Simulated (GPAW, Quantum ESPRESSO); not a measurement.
Consider Be2B (Fm-3m).

```
B Be
1.0
     0.00000    2.33500    2.33500
     2.33500    0.00000    2.33500
     2.33500    2.33500    0.00000
B Be
1 2
Direct
  0.00000 0.00000 0.00000
  0.75000 0.75000 0.75000
  0.25000 0.25000 0.25000
```

Absorber: atom 1, with 8 Be at 2.02 Å (cubic, site symmetry m-3m). Method: Quantum ESPRESSO XSpectra, LDA, excited-electron core hole (neutral cell), 18-atom cell with 5.7 Å between holes, 6×6×6 k points, dipole transitions, Lorentzian half width 0.3 eV up to 4 eV, rising linearly to 2.5 eV at 25 eV.

Q: Where do the maxima of the B K edge fall?

Main maxima up to 24 eV above the zero (height): 0.3 eV (0.75), 6.2 eV (1.15) and 10.0 eV (1.79). A K edge sees empty p states on the absorber. The total-energy difference is 189.07 eV. One term is added: -5.56 eV, since the hole is spin-paired here and a spin-polarised one costs that much less in the free atom (computed apart). The photon energy is then 183.51 eV. The functional leaves an error in such absolute values: in the free atom LDA prices this hole 2.2 eV below PBE (computed apart), and PBE is itself good to a few eV.

The B K spectrum (energy from the energy zero of the input (xe0, at the border of filled and empty states); intensity scaled to a mean of 1 over the first 20 eV; the points at xe0, where the cut of filled states can leave a spike, are interpolated):

```csv
E (eV),intensity
-2.0,0.04
-1.4,0.05
-0.8,0.10
-0.2,0.35
0.4,0.74
1.0,0.56
1.6,0.48
2.2,0.26
2.8,0.12
3.4,0.13
4.0,0.20
4.6,0.47
5.2,0.88
5.8,1.11
6.4,1.11
7.0,1.07
7.6,1.22
8.2,1.39
8.8,1.56
9.4,1.72
10.0,1.79
10.6,1.75
11.2,1.70
11.8,1.70
12.4,1.66
13.0,1.56
13.6,1.44
14.2,1.31
14.8,1.17
15.4,1.03
16.0,0.90
16.6,0.81
17.2,0.74
17.8,0.69
18.4,0.65
19.0,0.63
19.6,0.60
20.2,0.56
20.8,0.53
21.4,0.52
22.0,0.53
22.6,0.54
23.2,0.56
23.8,0.58
24.4,0.58
25.0,0.58
25.6,0.57
26.2,0.55
26.8,0.53
27.4,0.51
28.0,0.49
28.6,0.49
29.2,0.48
29.8,0.49
30.4,0.51
31.0,0.53
31.6,0.55
```

The holes are only 5.7 Å apart, so the shape is probably not converged with cell size; no larger cell was run here. The structure is a published determination, not relaxed.

Measured cost of the runs behind these results (LDA, Be2B, cutoff 57 Ry), on shared hosts:

| program | run | atoms | k-mesh | core hole | hardware | wall time |
| --- | --- | --- | --- | --- | --- | --- |
| Quantum ESPRESSO's pw.x | SCF | 3 | 10×10×10 | – | 4 MPI ranks of Arm Neoverse V2 | 2.8 s |
| Quantum ESPRESSO's pw.x | SCF | 18 | 5×5×5 | XCH | 4 MPI ranks of Arm Neoverse V2 | 92 s |
| Quantum ESPRESSO's xspectra.x | a stored spectrum broadened anew | 18 | 6×6×6 | XCH | 1 thread of Arm Neoverse V2 | 5.5 s |

Each time is that of one step. Some steps read the files of earlier runs, which need not all be listed here.

[Banner, clock and machine lines of the logs are left out without a mark of their own.]

[Logs are printed without paths, hosts, clocks, repeated set-up lines and the standing remarks that a program may print on its own settings, such as how far it seeks lower states.]

[Hosts, paths, dates, database ids (printed as entryN), source tags and the programs' standing remarks are cut or masked in the printed files.]

[Lists of maxima count a maximum above −3 eV only where it reaches 4 % of the highest in the window and stands out from its surroundings by 2 % of it (1.5 % where it reaches 55 %); shoulders and weaker maxima are passed over, and of the rest the first, up to two pre-edge ones and the few strongest are named.]

[This study's Quantum ESPRESSO runs used version 7.5.]
